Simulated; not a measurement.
# Charge state −1 of Cd_i (6-fold void) in CdS (F-43m)

How does the lattice of CdS (F-43m) respond to Cd_i (6-fold void) at charge −1, and which states lie at the filling edge? The model is a cell of 54 host atoms with 1 Cd put in.

Main program and level: unnamed code; plane-wave PAW DFT, r2SCAN; relaxation and single points of a defect supercell at fixed charge in a uniform background.

## 1. The starting structure

The cell holds 55 atoms: 28 Cd and 27 S. Cell: a = 12.471 Å, b = 12.471 Å, c = 12.471 Å, α = 60.0°, β = 60.0°, γ = 60.0°. It derives from CdS (space group F-43m). Nearest the centre at fractional (0.792, 0.792, 0.125): Cd55 at 0.00 Å, S54 at 2.44 Å, S32 at 2.44 Å, S44 at 2.44 Å, Cd37 at 2.44 Å, Cd13 at 2.44 Å, Cd51 at 2.44 Å, S50 at 3.82 Å. The cell carries charge −1.

Coordinates:

```xyz
55
Lattice="0.0000 8.8180 8.8180 8.8180 0.0000 8.8180 8.8180 8.8180 0.0000" Properties=species:S:1:pos:R:3 pbc="T T T"
Cd    0.0000    0.0000    0.0000
S     4.4090    4.4090    4.4090
Cd    2.9393    2.9393    0.0000
S     7.3484    7.3484    4.4090
Cd    5.8787    5.8787    0.0000
S    10.2877   10.2877    4.4090
Cd    2.9393    0.0000    2.9393
S     7.3484    4.4090    7.3484
Cd    5.8787    2.9393    2.9393
S    10.2877    7.3484    7.3484
Cd    8.8180    5.8787    2.9393
S    13.2270   10.2877    7.3484
Cd    5.8787    0.0000    5.8787
S    10.2877    4.4090   10.2877
Cd    8.8180    2.9393    5.8787
S    13.2270    7.3484   10.2877
Cd   11.7574    5.8787    5.8787
S    16.1664   10.2877   10.2877
Cd    0.0000    2.9393    2.9393
S     4.4090    7.3484    7.3484
Cd    2.9393    5.8787    2.9393
S     7.3484   10.2877    7.3484
Cd    5.8787    8.8180    2.9393
S    10.2877   13.2270    7.3484
Cd    2.9393    2.9393    5.8787
S     7.3484    7.3484   10.2877
Cd    5.8787    5.8787    5.8787
S    10.2877   10.2877   10.2877
Cd    8.8180    8.8180    5.8787
S    13.2270   13.2270   10.2877
Cd    5.8787    2.9393    8.8180
S    10.2877    7.3484   13.2270
Cd    8.8180    5.8787    8.8180
S    13.2270   10.2877   13.2270
Cd   11.7574    8.8180    8.8180
S    16.1664   13.2270   13.2270
Cd    0.0000    5.8787    5.8787
S     4.4090   10.2877   10.2877
Cd    2.9393    8.8180    5.8787
S     7.3484   13.2270   10.2877
Cd    5.8787   11.7574    5.8787
S    10.2877   16.1664   10.2877
Cd    2.9393    5.8787    8.8180
S     7.3484   10.2877   13.2270
Cd    5.8787    8.8180    8.8180
S    10.2877   13.2270   13.2270
Cd    8.8180   11.7574    8.8180
S    13.2270   16.1664   13.2270
Cd    5.8787    5.8787   11.7574
S    10.2877   10.2877   16.1664
Cd    8.8180    8.8180   11.7574
S    13.2270   13.2270   16.1664
Cd   11.7574   11.7574   11.7574
S    16.1664   16.1664   16.1664
Cd    8.0832    8.0832   13.9619
```

The host's dielectric constants go in as inputs: 6.49 for the electrons alone, 10.34 with the ions, computed on the host (DFPT, PBEsol, on the r2SCAN cell), and a cell off the functional's own equilibrium shifts the ionic part.

The cell's shortest repeat is 12.5 Å.

The run is spin-polarised, with the moment locked to 1 μB.

## 2. Geometry, r2SCAN

Each atom starts 0.05 Å or so off its site in a random direction: a symmetric start keeps its symmetry, and would miss off-centre moves and Jahn–Teller distortions. Forces are taken at one point at (¼, ¼, ¼). The cell holds 1 electron more than the neutral one, with a uniform background that keeps it neutral on the whole. The electron count is odd, so at least one spin is unpaired; this run locks the moment at 1 μB.

The input, qm1_M1.relax/input.yaml:

```yaml
crystal:
  lattice:
    - [0.0, 2.93934323, 2.93934323]
    - [2.93934323, 0.0, 2.93934323]
    - [2.93934323, 2.93934323, 0.0]
  atoms:
    - { symbol: Cd, position: [0.0, 0.0, 0.0] }
    - { symbol: S, position: [0.75, 0.75, 0.75] }
  supercell: [3, 3, 3]
  defects:
    - { interstitial: { symbol: Cd, position: [0.791667, 0.791667, 0.125] } }
total_charge: -1
basis:
  ecutwfc: 500
  xc_grid: 2
hamiltonian:
  xc: r2scan
  pseudopotentials: { kind: paw, paw: { folder: soft_1 } }
kpoints:
  mp_grid: { grid: [1, 1, 1], shift: [0.25, 0.25, 0.25] }
magnetization:
  spin_polarized: true
  initial_magnetization: 1
  spin_locking: { lock_magnetization: hard }
scf:
  occupations: { method: fixed }
  max_iter: 80
output:
  forces: true
  charged_corrections: { epsilon: 6.49, static_epsilon: 10.34 }
relax:
  f_tol: 0.02
  max_steps: 80
  random_displacement: { amplitude: 0.05, seed: 881 }
checkpoint:
  write: "../qm1_M1.relax.run"
  compress: false
  write_wavefunctions: true
  write_every: 100000
```

Started as:

```sh
$ dft run input.yaml --threads 32 --pin off --max-ram 56524MiB --backend cuda --events-out ev --progress --plain --runs-dir out --max-vram 78GiB
```

Numbers of over 12 decimals in the logs are rounded to 6 here.

The log of the run:

```text
[... repeated set-up lines and file paths are left out, and long positions are rounded to six places ...]
Warning: This run holds its total moment fixed (magnetization.spin_locking.lock_magnetization: hard) and mixes its density by anderson or broyden (scf.mixing.algorithm, typed or taken by auto). [...]
Engine: dft, aarch64-unknown-linux-gnu
Pseudopotentials: kind: paw
Pseudopotential: Cd, paw, valence charge 20, recommended cutoff 500 eV (meta_gga), soft_1/Cd.paw
Pseudopotential: S, paw, valence charge 6, recommended cutoff 500 eV (meta_gga), soft_1/S.paw
Functional definition: r2SCAN
  parameter k0 = 0.174
  parameter k1 = 0.065
  parameter a1 = 4.9479
  exchange = r2scan_x(k0 = k0, k1 = k1, a1 = a1)
  correlation = r2scan_c
[...]
Crystal: 55 atoms, lattice volume = 1371.338 Å³
Basis set: ecut = 500 eV, 34717 PW (Γ), exchange–correlation on 192×192×192 points (8 copies of the dense FFT grid, shifted against one another)
Bands: 435, of which v1, the nominal top of the filled ones, is band 362 counted from 1 (361 counted from 0)
Symmetry: 1 space group operations
k-points: 1
Non-local potential: Cd, projectors of the file, l = 0: 3, l = 1: 2, l = 2: 2, l = 3: 1
Non-local potential: S, projectors of the file, l = 0: 2, l = 1: 2, l = 2: 1
PAW form: soft (Blöchl's): semilocal exchange-correlation on the pseudo side does not see the compensation charge
PAW frozen core: Cd, regenerated for the run's functional (the file was generated under x = pbe(κ = 0.804, μ = 0.219515), c = pbe(β = 0.066725))
PAW frozen core: S, regenerated for the run's functional (the file was generated under x = pbe(κ = 0.804, μ = 0.219515), c = pbe(β = 0.066725))
PAW one-centre angular grid: Cd, 590 points (default); XC on 160 Gauss nodes
PAW one-centre angular grid: S, 302 points (default); XC on 160 Gauss nodes
Initial density: superposition of atomic densities (chi_scale 0.1, normalization cell, long waves kept (reshape's long-wave potential 0.16 eV rms))
Starting moments: Σ|m| = 1 μB on 55 of 55 sites
Initial wavefunctions: pseudopotential atomic-orbital guess
[...]
Functional: x = r2scan, c = r2scan; τ floored in thin density (d = 2e-4 eV/Å³)
iter 1 solved again at ethr=1.35e-3 eV; its pass at ethr=3.10e-3 eV (dr2=9.77e0 eV) is discarded
SCF iter   1: F=—  HF=-255994.569407 eV  |F-HF|=—  |Δ(HF+E_count)|=         —  Δρ=1.44e-2 (↑1.37e-2 ↓1.44e-2)  dr2=9.82e0  dr2_τ=1.43e-1  dr2_m=1.02e-2  M=1.000 μB ∫|m|=1.004 μB  β_m=1.20  ethr=1.35e-3  ⟨swp⟩=1.0  Hψ=3812  notcnv=0  defer=130
preconditioner: auto → Resta (q_TF=auto, 2.452 Å⁻¹)  ε∞=4.3  [insulator: Δε(μ)=0.552 eV  Ē_g=12.330 eV  n_scr=330 (ndim 8)  ℏωp=22.4 eV  f_vac=0.082  ε∞_Penn≈4.3]
spin=Collinear: Resta preconditioning applied to the charge; magnetization (m = ρ↑ − ρ↓) channel mixes plain (no charge-response kernel on spin).
SCF iter   2: F=—  HF=-255994.735881 eV  |F-HF|=—  |Δ(HF+E_count)|=   1.66e-1  Δρ=1.01e-2 (↑1.01e-2 ↓1.01e-2)  dr2=4.80e0  dr2_τ=6.77e-2  dr2_m=3.95e-4  M=1.000 μB ∫|m|=1.075 μB  β_m=1.20  ethr=1.35e-3  ⟨swp⟩=2.0  Hψ=746  notcnv=0  defer=142  κ⁻¹=1.0e0(r=1)
[...]
SCF iter  11: F=-255995.167972 eV  HF=-255995.167972 eV  |F-HF|=4.17e-7  |Δ(HF+E_count)|=   8.60e-6  Δρ=9.84e-6 (↑9.84e-6 ↓9.80e-6)  dr2=2.33e-6  dr2_τ=8.67e-8  dr2_m=6.09e-8  M=1.000 μB ∫|m|=1.114 μB  ethr=1.38e-9  ⟨swp⟩=4.0  Hψ=2296  notcnv=0
SCF 1 converged in 11 iterations: F = -255995.167972 eV  dr2 = 2.33e-6
  greatest PAW one-centre occupation: 1.002 electrons in one spin orbital (limit 2), on the Cd atom at site 54 (counted from 0), in its partial waves of l = 0
relax step   1: F+E_penalty+E_count = -255995.16797246 eV  Δ(F+E_penalty+E_count) = +0.000e0 eV  max|allowed force component| = 4.702e0 eV/Å  Δτ_max = 0.0000 Å  (11 SCF iters, dr2 threshold 1.00e-5 eV, accepted)
[... the SCF cycles and remarks between the steps are left out from here to the last step ...]
relax step   2: F+E_penalty+E_count = -255997.35353026 eV  Δ(F+E_penalty+E_count) = -2.186e0 eV  max|allowed force component| = 1.196e0 eV/Å  Δτ_max = 0.1984 Å  (8 SCF iters, dr2 threshold 1.00e-4 eV, accepted)
relax step   3: F+E_penalty+E_count = -255997.91464682 eV  Δ(F+E_penalty+E_count) = -5.611e-1 eV  max|allowed force component| = 2.620e-1 eV/Å  Δτ_max = 0.2000 Å  (8 SCF iters, dr2 threshold 8.94e-5 eV, accepted)
relax step   4: F+E_penalty+E_count = -255997.98256125 eV  Δ(F+E_penalty+E_count) = -6.791e-2 eV  max|allowed force component| = 1.122e-1 eV/Å  Δτ_max = 0.1966 Å  (9 SCF iters, dr2 threshold 4.29e-6 eV, accepted)
relax step   5: F+E_penalty+E_count = -255998.04045955 eV  Δ(F+E_penalty+E_count) = -5.790e-2 eV  max|allowed force component| = 1.557e-1 eV/Å  Δτ_max = 0.2000 Å  (11 SCF iters, dr2 threshold 7.87e-7 eV, accepted)
relax step   6: F+E_penalty+E_count = -255998.09068754 eV  Δ(F+E_penalty+E_count) = -5.023e-2 eV  max|allowed force component| = 2.153e-1 eV/Å  Δτ_max = 0.1950 Å  (9 SCF iters, dr2 threshold 4.45e-6 eV, accepted)
relax step   7: F+E_penalty+E_count = -255998.12511811 eV  Δ(F+E_penalty+E_count) = -3.443e-2 eV  max|allowed force component| = 5.942e-2 eV/Å  Δτ_max = 0.1471 Å  (8 SCF iters, dr2 threshold 4.64e-5 eV, accepted)
relax step   8: F+E_penalty+E_count = -255998.12575993 eV  Δ(F+E_penalty+E_count) = -6.418e-4 eV  max|allowed force component| = 6.073e-2 eV/Å  Δτ_max = 0.0399 Å  (11 SCF iters, accepted)
relax step   9: F+E_penalty+E_count = -255998.12528063 eV  Δ(F+E_penalty+E_count) = +4.793e-4 eV  max|allowed force component| = 6.325e-2 eV/Å  Δτ_max = 0.0490 Å  (11 SCF iters, rejected (line search))
relax step  10: F+E_penalty+E_count = -255998.12966605 eV  Δ(F+E_penalty+E_count) = -3.906e-3 eV  max|allowed force component| = 2.436e-2 eV/Å  Δτ_max = 0.0245 Å  (11 SCF iters, accepted)
[...]
relax step  11: F+E_penalty+E_count = -255998.13085177 eV  Δ(F+E_penalty+E_count) = -1.186e-3 eV  max|allowed force component| = 5.804e-3 eV/Å  Δτ_max = 0.0326 Å  (9 SCF iters, accepted)
[...]
SCF converged after 2 iterations
[...]
--- Relaxed structure (11 steps of the walk, 10 accepted, 0 SCFs on fresh bases) ---
  F+E_penalty+E_count = -255998.13085177 eV   max|allowed force component| = 5.804e-3 eV/Å
  atoms:
    - { symbol: Cd, position: [-0.000590, -0.000796, -0.000436] }
    - { symbol: S, position: [0.249484, 0.249343, 0.251329] }
    [... 10 atoms left out ...]
    - { symbol: Cd, position: [0.031015, 0.651992, -0.014402] }
    [... 18 atoms left out ...]
    - { symbol: S, position: [0.579736, 0.918252, 0.251072] }
    [... 4 atoms left out ...]
    - { symbol: Cd, position: [0.652331, 0.029730, -0.013998] }
    [... 1 atom left out ...]
    - { symbol: Cd, position: [0.666120, -0.000728, 0.332576] }
    [... 4 atoms left out ...]
    - { symbol: S, position: [0.918662, 0.579653, 0.250815] }
    [... 5 atoms left out ...]
    - { symbol: S, position: [0.915677, 0.915600, 0.249069] }
    - { symbol: Cd, position: [0.652775, 0.652846, 0.361877] }
    [... 2 atoms left out ...]
    - { symbol: S, position: [0.918431, 0.917752, 0.913016] }
    - { symbol: Cd, position: [0.760362, 0.759179, 0.091405] }
```

Elapsed: 18 s, on 1 × NVIDIA GB200 with 32 threads of Arm Neoverse V2, shared host; peak memory 3.3 GiB; 58 s of CPU time.

Relaxation path:

| step | energy less that of the first step (eV) | largest force component (eV/Å) |
| --- | --- | --- |
| 1 | 0.0000 | 4.7016 |
| 2 | -2.1856 | 1.1960 |
| 3 | -2.7467 | 0.2620 |
| 4 | -2.8146 | 0.1122 |
| 5 | -2.8725 | 0.1557 |
| 6 | -2.9227 | 0.2153 |
| 7 | -2.9571 | 0.0594 |
| 8 | -2.9578 | 0.0607 |
| 9 | -2.9573 | 0.0633 |
| 10 | -2.9617 | 0.0244 |
| 11 | -2.9629 | 0.0058 |

Relaxation step 9 was tried and not accepted.

The atoms that moved most (Å, from the sites as typed, ahead of the random displacement, the mean shift of all atoms taken out):

| atom | dx | dy | dz | length |
| --- | --- | --- | --- | --- |
| Cd55 | -0.578 | -0.570 | -0.561 | 0.987 |
| Cd13 | -0.251 | 0.149 | 0.146 | 0.327 |
| Cd37 | 0.144 | -0.247 | 0.137 | 0.317 |
| Cd51 | 0.135 | 0.132 | -0.243 | 0.307 |
| S12 | -0.041 | 0.152 | 0.155 | 0.221 |
| S24 | 0.146 | -0.035 | 0.151 | 0.213 |
| S28 | 0.142 | 0.144 | -0.029 | 0.204 |
| S26 | 0.060 | 0.059 | -0.127 | 0.153 |

The largest force component ends at 0.0058 eV/Å, within the tolerance of 0.02 eV/Å. The energy fell by 2.96 eV, counted from the randomly displaced start.

Neighbours of Cd55 at the end:

| atom | distance (Å) |
| --- | --- |
| Cd49 | 2.747 |
| Cd51 | 2.778 |
| Cd37 | 2.778 |
| Cd13 | 2.778 |
| S54 | 2.803 |
| S44 | 2.814 |
| S32 | 2.823 |
| S48 | 3.218 |
| S36 | 3.230 |
| S26 | 3.244 |

## 3. Single point

The relaxed structure is kept and the sampling changed to a 2×2×2 shifted mesh. This run also reports how far each state near the gap is spread, and the spin density at the nuclei.

The sampling is now a 2×2×2 shifted mesh.

The input, qm1_M1.point/input.yaml:

```yaml
crystal:
  checkpoint: "../qm1_M1.relax.run"
  host: checkpoint
total_charge: -1
basis:
  ecutwfc: 500
  xc_grid: 2
hamiltonian:
  xc: r2scan
  pseudopotentials: { kind: paw, paw: { folder: soft_1 } }
kpoints:
  mp_grid: { grid: [2, 2, 2], shift: [0.5, 0.5, 0.5] }
magnetization:
  spin_polarized: true
  initial_magnetization: 1
  spin_locking: { lock_magnetization: hard }
scf:
  occupations: { method: fermi_dirac, width: 0.01 }
  max_iter: 80
output:
  forces: true
  eigenvalues: true
  charged_corrections:
    epsilon: 6.49
    static_epsilon: 10.34
    defect_position: [0.791667, 0.791667, 0.125]
  eigenstates: { localisation: true }
  populations: true
  efg: {}
checkpoint:
  read: "../qm1_M1.relax.run"
  write: "../qm1_M1.point.run"
  compress: false
  write_wavefunctions: false
  write_every: 100000
```

The log of the run:

```text
[...]
crystal.checkpoint: the structure is that of <dir>, a `relax` run, at its step 11: its result, under r2scan at a charge of -1 e; 55 atoms read, 0 with a starting moment; crystal.structure_sha256 for t [...]
Cd: output.efg is read without spin–orbit coupling, which moves field gradients at and beside such atoms by some per cent and up to a factor of two; PAW files take it under magnetization.noncollinear  [...]
[...]
Crystal: 55 atoms, lattice volume = 1371.338 Å³
Basis set: ecut = 500 eV, 34717 PW (Γ), exchange–correlation on 192×192×192 points (8 copies of the dense FFT grid, shifted against one another)
[...]
k-points: 4 of 8 (time reversal used)
[...]
SCF iter   1: F=—  HF=-255999.108182 eV  |F-HF|=—  |Δ(HF+E_count)|=         —  Δρ=1.02e-3 (↑5.76e-4 ↓1.02e-3)  dr2=9.94e-2  dr2_τ=5.71e-4  dr2_m=2.73e-3  M=1.000 μB ∫|m|=1.047 μB  β_m=1.20  ethr=1.42e [...]
[...]
SCF 1 converged in 12 iterations: F = -255999.109917 eV  dr2 = 1.74e-8
[...]
SCF converged after 12 iterations
[...]
--- Löwdin populations: 55 sites ---
[...]
spilling = 0.007369 (of n_electrons = 723.000000)
[...]
```

Run time: 12 s. Hardware: 1 × NVIDIA GB200 with 32 threads; peak memory 3.9 GiB.

Under r2SCAN at a 2×2×2 shifted mesh the largest force component on this structure is 0.24 eV/Å, so it isn't at rest in these settings.

States next to the filling edge at the first k-point, on the run's own zero (eigenstates.tsv). The participation number counts the atoms that a state is spread over, of 55; bands count from 0.

| spin | band | energy (eV) | occupation | participation | largest share on | share |
| --- | --- | --- | --- | --- | --- | --- |
| down | 355 | 6.065 | 1.00 | 32.5 | S26 | 0.05 |
| down | 356 | 6.223 | 1.00 | 36.9 | S26 | 0.05 |
| down | 357 | 6.224 | 1.00 | 36.8 | S48 | 0.05 |
| down | 358 | 6.548 | 1.00 | 36.3 | S22 | 0.04 |
| down | 359 | 6.548 | 1.00 | 36.4 | S6 | 0.04 |
| down | 360 | 8.194 | 1.00 | 24.5 | Cd55 | 0.15 |
| down | 361 | 9.110 | 0.00 | 24.5 | Cd55 | 0.15 |
| down | 362 | 9.707 | 0.00 | 35.3 | Cd49 | 0.06 |
| down | 363 | 9.955 | 0.00 | 46.3 | Cd39 | 0.04 |
| down | 364 | 10.005 | 0.00 | 28.1 | Cd37 | 0.10 |
| down | 365 | 10.005 | 0.00 | 28.1 | Cd51 | 0.10 |
| up | 356 | 6.206 | 1.00 | 37.2 | S26 | 0.05 |
| up | 357 | 6.207 | 1.00 | 37.1 | S48 | 0.05 |
| up | 358 | 6.532 | 1.00 | 36.4 | S10 | 0.04 |
| up | 359 | 6.532 | 1.00 | 36.4 | S6 | 0.04 |
| up | 360 | 8.134 | 1.00 | 22.5 | Cd55 | 0.16 |
| up | 361 | 9.042 | 1.00 | 25.9 | Cd55 | 0.15 |
| up | 362 | 9.673 | 0.00 | 35.7 | Cd49 | 0.06 |
| up | 363 | 9.925 | 0.00 | 46.4 | Cd39 | 0.04 |
| up | 364 | 9.973 | 0.00 | 28.1 | Cd37 | 0.10 |
| up | 365 | 9.973 | 0.00 | 28.1 | Cd51 | 0.10 |
| up | 366 | 10.105 | 0.00 | 34.4 | Cd49 | 0.07 |

The largest moments in the atoms' spheres: Cd55 0.04, S48 0.02, S26 0.02, S36 0.02, S32 0.02, S44 0.02 μB.

Isotropic hyperfine couplings from the contact spin densities (Fermi contact term with core polarisation, no dipolar part), the largest:

| atom | isotope | distance from the centre (Å) | contact spin density (e/Å³) | A (MHz) |
| --- | --- | --- | --- | --- |
| Cd55 | 111Cd | 0.99 | 10.9 | -1540.4 |
| Cd29 | 111Cd | 8.15 | 2.62 | -369.2 |
| Cd11 | 111Cd | 7.01 | 2.58 | -364.2 |
| Cd23 | 111Cd | 7.01 | 2.57 | -363.0 |
| Cd27 | 111Cd | 7.01 | 2.57 | -361.9 |
| Cd25 | 111Cd | 6.35 | 2.26 | -319.0 |
| Cd35 | 111Cd | 6.35 | 2.26 | -318.7 |
| Cd47 | 111Cd | 6.35 | 2.26 | -318.4 |
| Cd53 | 111Cd | 5.72 | 1.77 | -249.9 |
| Cd43 | 111Cd | 5.72 | 1.77 | -249.2 |

From the caveats of place-levels on the r2SCAN run of this state at a 2×2×2 shifted mesh, each cut to its opening words:

- charge −1 (1 μB): how wide its charge is, is not read beside other atoms or cores, and a band state would take no correction
- charge −1 (1 μB): a band-filling correction moves a carrier to the host's band edge, which changes its energy by -1.478 eV
- charge −1 (1 μB): its alignment with the host at atomic sites is doubtful: the mean over the far sites moves by -0.0738 eV from their farther parts to their nearer, more than [...]
- charge −1 (1 μB): the host's ions (past the first shell or, of a walk that freed a part, those that it held) aren't shown at rest: they stand up to 0.205 Å off their sites, 2.41 [...]
- charge −1 (1 μB): its moments are held at its close (magnetization.spin_locking), by a field of 0.129 eV a Bohr magneton, and its energy and levels are of the state that this [...]
- charge −1 (1 μB): flagged: stability check not made

## 4. Summary of results

| Item | Value |
| --- | --- |
| charge | −1 |
| total moment | 1.00 μB, locked in the input |
| energy gained in the first finished relaxation of this state as set up | 2.96 eV, from the start as set up |
| largest displacement from the places given at the start | 0.99 Å |
| neighbours of Cd55 | Cd 2.75, Cd 2.78, Cd 2.78, Cd 2.78, S 2.80, S 2.81, S 2.82 Å |
| states at the filling edge | highest filled above lowest empty |

At charge −1 the cell relaxes by 2.96 eV from its start (a figure that depends in part on that start) in its first finished relaxation; after the last one (r2SCAN) atoms stand up to 0.99 Å from the places given at the start. place-levels (r2SCAN) holds charge −1 at 1 μB, and puts (0/−1) at 1.68 eV (with band filling) (no change of the lowest state) above the valence top, with a gap of 1.54 eV. The energy fell by 2.963 eV from the randomly displaced start; against the sites as typed, Cd55 ends farthest off, by 0.99 Å, once the mean shift is taken out. Cd55 ends 0.99 Å from where it was put, so the defect's name tells the start alone. Against a neutral run at the same places, place-levels reads the difference in charge as wide (4.92 Å where it is widest against the cell, wide from 1.76 Å); the carrier so read can be that of either run. Under r2SCAN at a 2×2×2 shifted mesh, the highest filled level lies above the lowest empty one, over k-points or spin channels, under a smearing of 0.01 eV. Under r2SCAN at a 2×2×2 shifted mesh, the place-levels run that reads this state adds a band-filling term of -1.48 eV, which it does where it finds carriers beyond a band edge of the host. Under r2SCAN the spin or a carrier reads as spread out; as far as it is, those hyperfine couplings shrink as the cell grows and aren't those of a centre alone. What this leaves open: r2SCAN makes the gap too small and tends to spread out bound carriers; spin–orbit coupling, which can matter with heavy atoms, is left out; force components of up to 0.24 eV/Å remain in a run at the final settings.

[Logs are printed without paths, hosts, clocks, repeated set-up lines and the standing remarks that a program may print on its own settings, such as how far it seeks lower states.]

[Hosts, paths, dates, database ids (printed as entryN), source tags and the programs' standing remarks are cut or masked in the printed files.]

[A defect's name tells the site on which it was built; relaxed atoms can leave that site.]

[For some hosts the program warned that the k-mesh of the response run may be too coarse for force constants and the static dielectric constant; such warnings are not shown here.]
